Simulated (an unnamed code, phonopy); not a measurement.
## CdF2: highest at Gamma without the LO-TO term against volume, fitted and tested on a withheld row

System: CdF2, 1 Cd and 2 F in the cell, space group Fm-3m. From the study “CdF2 (Fm-3m): phonons against volume”.

Method: DFT PBE, scalar-relativistic, plane waves, PAW (unnamed code). Settings shared by all rows: cutoff 420 eV.

Results; the value marked ? is withheld:

```
volume (Å³/atom)  highest at Gamma without the LO-TO term (cm⁻¹)
          13.313                                          300.85
          13.519                                          292.81
          13.725                                               ?
          13.931                                          277.48
          14.137                                          270.18
          14.411                                          260.74
```

Choose a law, fit it, and give the withheld highest at Gamma without the LO-TO term (volume = 13.725 Å³/atom).

**Law.** A mode with a constant Grüneisen parameter γ obeys ln ω = const − γ ln V, a straight line in u = ln(V/13.931). In symbols, ln ω = c0 + c1 u, with highest at Gamma without the LO-TO term in cm⁻¹.

**Fit.** Least squares on 5 rows: the means are -0.0053684 for u and 5.63488 for ln ω; the sums about the means are Sxx = 0.00417907 and Sxy = -0.00753707. So c1 = Sxy/Sxx = -1.8035 and c0 = 5.63488 − c1 × (-0.0053684) = 5.6252.

```
volume (Å³/atom)          u    ln ω  computed      fit  computed − fit
          13.313  -0.045376  5.7066    300.85  300.978          -0.128
          13.519   -0.03002  5.6795    292.81  292.756           0.054
          13.931          0  5.6257    277.48  277.328           0.152
          14.137   0.014679  5.5991    270.18  270.082           0.098
          14.411   0.033875  5.5635    260.74  260.892          -0.152
```

The slope gives γ = −c1 = 1.8: the frequency falls as the cell expands.

**Prediction.** At volume = 13.725 Å³/atom, u = -0.014898, the fit gives ln ω = 5.6521, so the law predicts 284.880 cm⁻¹. The computed value is 285.03 cm⁻¹, 0.150 above the prediction (0.1 % of it). The row lies between fitted rows, so this is an interpolation.

Measured cost of this study's runs, whether or not they are used above (unnamed code, PBE, CdF2, 3 atoms, cutoff 420 eV), all on 4 threads of Arm Neoverse V1, shared host:

| run | k-mesh | q-mesh | runs | wall time |
| --- | --- | --- | --- | --- |
| SCF | 6×6×6 | – | 1 | 0.4 s |
| cell relaxation | 8×8×8 | – | 3 | 1.2 to 4.2 s each |
| DFPT phonons | 8×8×8 | 4×4×4 | 6 | 2.2 to 2.6 min each |
| SCF | 8×8×8 | – | 5 | 0.53 to 0.68 s each |

[Logs are printed without paths, hosts, clocks, repeated set-up lines and the standing remarks that a program may print on its own settings, such as how far it seeks lower states.]

[Hosts, paths, dates, database ids (printed as entryN), source tags and the programs' standing remarks are cut or masked in the printed files.]

[A step with changed settings may run another functional than the one named; its input shows which.]
